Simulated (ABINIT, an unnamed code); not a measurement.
# MgTe (Fm-3m): one start, several treatments of the self-energy, part 2 of 2

Aim: compare treatments of exchange, screening and correlation for the gap of MgTe (Fm-3m).

ABINIT 10.8.3; LDA and many-body steps on it, plane waves. Known limits of the many-body steps: not at the basis limit; exchange with frozen shells missing; no spin-orbit coupling; coarse k mesh.

So far. Step 5 (G0W0, Engel-Farid plasmon pole): Against G0W0 in ABINIT (4×4×4 mesh, 76 bands, screening to 141.5 eV, Godby-Needs plasmon pole), the gap moves by −0.034 eV. Step 6 (G0W0, von der Linden-Horsch plasmon pole): Against G0W0 in ABINIT (4×4×4 mesh, 76 bands, screening to 141.5 eV, Godby-Needs plasmon pole), the gap moves by −0.014 eV.

## Step 7: One-shot COHSEX

This step: one-shot COHSEX on LDA, plane waves, norm-conserving pseudopotentials.

run.abi reads:

```
acell 3*1.0 Angstrom
rprim 
  -0.000000000000 2.972395220000 2.972395220000
  2.972395220000 -0.000000000000 2.972395220000
  2.972395220000 2.972395220000 -0.000000000000
ntypat 2
znucl 12 52
natom 2
typat 1 2
xred 
  0.000000000000 0.000000000000 0.000000000000
  0.500000000000 0.500000000000 0.500000000000
pp_dirpath "pseudos"
pseudos "Mg.upf, Te.upf"
ecut 38
ngkpt 4 4 4
nshiftk 1
shiftk 0 0 0
kptopt 1
chksymbreak 0
istwfk *1
occopt 1
irdwfk 1
optdriver 4
nband 76
gwcalctyp 7
ecutsigx 38
symsigma 1
nkptgw 2
kptgw 
  0.0000000000 0.0000000000 0.0000000000
  0.5000000000 0.5000000000 0.0000000000
bdgw 
  11 17
  12 15
ecuteps 5.2
irdscr 1
indata_prefix "in"
outdata_prefix "out"
tmpdata_prefix "tmp"
```

Run with:

```sh
$ OMP_NUM_THREADS=1 mpirun -n 4 abinit run.abi > log
```

Numbers of over 12 decimals in the logs are rounded to 6 here.

Log:

```text
.Version 10.8.3 of ABINIT. v10.8.2 released Aug 2026.

 Symmetries : space group Fm -3 m (#225); Bravais cF (face-center cubic)
[... echo of the input left out ...]
== DATASET  1 ==================================================================
-   mpi_nproc: 4, omp_nthreads: 1 (-1 if OMP is not activated)

--- !DatasetInfo
iteration_state: {dtset: 1, }
dimensions: {natom: 2, nkpt: 8, mband: 76, nsppol: 1, nspinor: 1, nspden: 1, mpw: 3996, }
cutoff_energies: {ecut:  38.0, pawecutdg:  -1.0, }
[...]
Band     E0 <VxcDFT>   SigX SigC(E0)      Z dSigC/dE  Sig(E)    E-E0       E
[...]
14   4.460 -10.109  -6.236  -4.681   1.000   0.000 -10.917  -0.808   3.652
       15   7.221  -8.214  -3.962  -5.210   1.000   0.000  -9.171  -0.957   6.264

== END DATASET(S) ==============================================================
================================================================================

 -outvars: echo values of variables after computation  --------
           etotal      0.0000000000E+00
            nband          76
             nkpt           8
          spgroup         225
 [... the other variables as echoed above ...]

 Calculation completed.
```

Numbers from this step:

```
quasiparticle gap on the points computed              : 2.167 eV
starting gap on the mesh                              : 0.3532 eV
k of the valence top                                  : 0, 0, 0
k of the conduction bottom                            : 0.5, 0.5, 0
least direct quasiparticle gap on the computed points : 3.773 eV
```

Against G0W0 in ABINIT (4×4×4 mesh, 76 bands, screening to 141.5 eV, Godby-Needs plasmon pole), the gap moves by +0.461 eV.

## Step 8: One-shot Hartree-Fock

This step: one-shot Hartree-Fock on LDA, plane waves, norm-conserving pseudopotentials.

Edit run.abi of step 7 so:

```diff
@@ -24,4 +24,4 @@
 optdriver 4
-nband 76
-gwcalctyp 7
+nband 17
+gwcalctyp 5
 ecutsigx 38
@@ -35,4 +35,3 @@
   12 15
-ecuteps 5.2
-irdscr 1
+ixc_sigma 40
 indata_prefix "in"
```

Log:

```text
.Version 10.8.3 of ABINIT. v10.8.2 released Aug 2026.

 Symmetries : space group Fm -3 m (#225); Bravais cF (face-center cubic)
[... echo of the input left out ...]
== DATASET  1 ==================================================================
-   mpi_nproc: 4, omp_nthreads: 1 (-1 if OMP is not activated)

--- !DatasetInfo
iteration_state: {dtset: 1, }
dimensions: {natom: 2, nkpt: 8, mband: 17, nsppol: 1, nspinor: 1, nspden: 1, mpw: 3996, }
cutoff_energies: {ecut:  38.0, pawecutdg:  -1.0, }
[...]
Band     E0 <VxcDFT>   SigX SigC(E0)      Z dSigC/dE  Sig(E)    E-E0       E
[...]
14   4.460 -10.109  -6.236   0.000   1.000   0.000  -6.236   3.873   8.333
       15   7.221  -8.214  -3.962   0.000   1.000   0.000  -3.962   4.252  11.474

== END DATASET(S) ==============================================================
================================================================================

 -outvars: echo values of variables after computation  --------
           etotal      0.0000000000E+00
            nband          17
             nkpt           8
          spgroup         225
 [... the other variables as echoed above ...]

 Calculation completed.
```

This step gave:

```yaml
quasiparticle_gap_on_the_points_computed: 6.924 eV
starting_gap_on_the_mesh: 0.3532 eV
k_of_the_valence_top: 0, 0, 0
k_of_the_conduction_bottom: 0.5, 0.5, 0
least_direct_quasiparticle_gap_on_the_computed_points: 9.014 eV
```

Against G0W0 in ABINIT (4×4×4 mesh, 76 bands, screening to 141.5 eV, Godby-Needs plasmon pole), the gap moves by +5.218 eV.

## Step 9: Side by side

| run | mesh | bands | screening cutoff (eV) | DFT gap (eV) | gap on the mesh (eV) | direct (eV) | ε∞ used |
| --- | --- | --- | --- | --- | --- | --- | --- |
| G0W0, Godby-Needs plasmon pole | 4×4×4 | 76 | 141.5 | 0.353 | 1.706 | 3.387 | 13.78 |
| G0W0, Engel-Farid plasmon pole | 4×4×4 | 76 | 141.5 | 0.353 | 1.672 | 3.315 | 13.78 |
| G0W0, von der Linden-Horsch plasmon pole | 4×4×4 | 76 | 141.5 | 0.353 | 1.692 | 3.445 | 13.78 |
| one-shot COHSEX | 4×4×4 | 76 | 141.5 | 0.353 | 2.167 | 3.773 | 13.78 |
| one-shot Hartree-Fock | 4×4×4 | - | - | 0.353 | 6.924 | 9.014 | - |

## Step 10: Summary of results

```
G0W0, Godby-Needs plasmon pole           : 1.706 eV
G0W0, Engel-Farid plasmon pole           : 1.672 eV
G0W0, von der Linden-Horsch plasmon pole : 1.692 eV
one-shot COHSEX                          : 2.167 eV
one-shot Hartree-Fock                    : 6.924 eV
known limits                             : not at the basis limit; exchange with frozen shells missing; no spin-orbit coupling; coarse k mesh
```

**Reading.** G0W0, Engel-Farid plasmon pole: −0.034 eV against G0W0, Godby-Needs plasmon pole. G0W0, von der Linden-Horsch plasmon pole: −0.014 eV against G0W0, Godby-Needs plasmon pole. One-shot COHSEX: +0.461 eV against G0W0, Godby-Needs plasmon pole. One-shot Hartree-Fock: +5.218 eV against G0W0, Godby-Needs plasmon pole. Bare exchange alone opens the gap to 6.92 eV; against G0W0, correlation takes back 5.22 eV. Static COHSEX lies above G0W0: it lacks the factor Z and overstates the Coulomb hole of the filled states. Bands and cutoff are finite, so the gap is not at the basis limit. The miss can reach some tenths of an eV and take either sign; the mesh is an error of its own. In the G0W0 runs levels were corrected at 2 k points alone, so a gap called «on the mesh» is the least over those, and an edge elsewhere would be missed. The 4×4×4 mesh is coarse for this cell, which bears on the long-range parts of exchange and screening. The norm-conserving file of at least one element keeps a d shell over frozen s and p shells of the same row. Exchange with those shells is missing from the self-energy, an error of 0.3 to 0.9 eV in cases checked, whose sign depends on which edge lies on those atoms. The many-body steps are scalar-relativistic: spin-orbit coupling is not in them.

[Paths, hosts, dates, memory and timing lines, banners, echoed tables and standing remarks are left out of the program output.]

[Logs are printed without paths, hosts, clocks, repeated set-up lines and the standing remarks that a program may print on its own settings, such as how far it seeks lower states.]

[Runs of the session that timed out or met a known fault of the program may be left out.]

[Hosts, paths, dates, database ids (printed as entryN), source tags and the programs' standing remarks are cut or masked in the printed files.]

[G0W0 gaps are taken among the corrected bands and points alone; a level outside them can change the order at an edge.]

[Where the unnamed code stands beside ABINIT at settings called matched, ABINIT's density can come from a denser mesh and the files from another edition; pairs whose starting gaps differed by over 0.03 eV were left out, so agreement reads better than it is.]
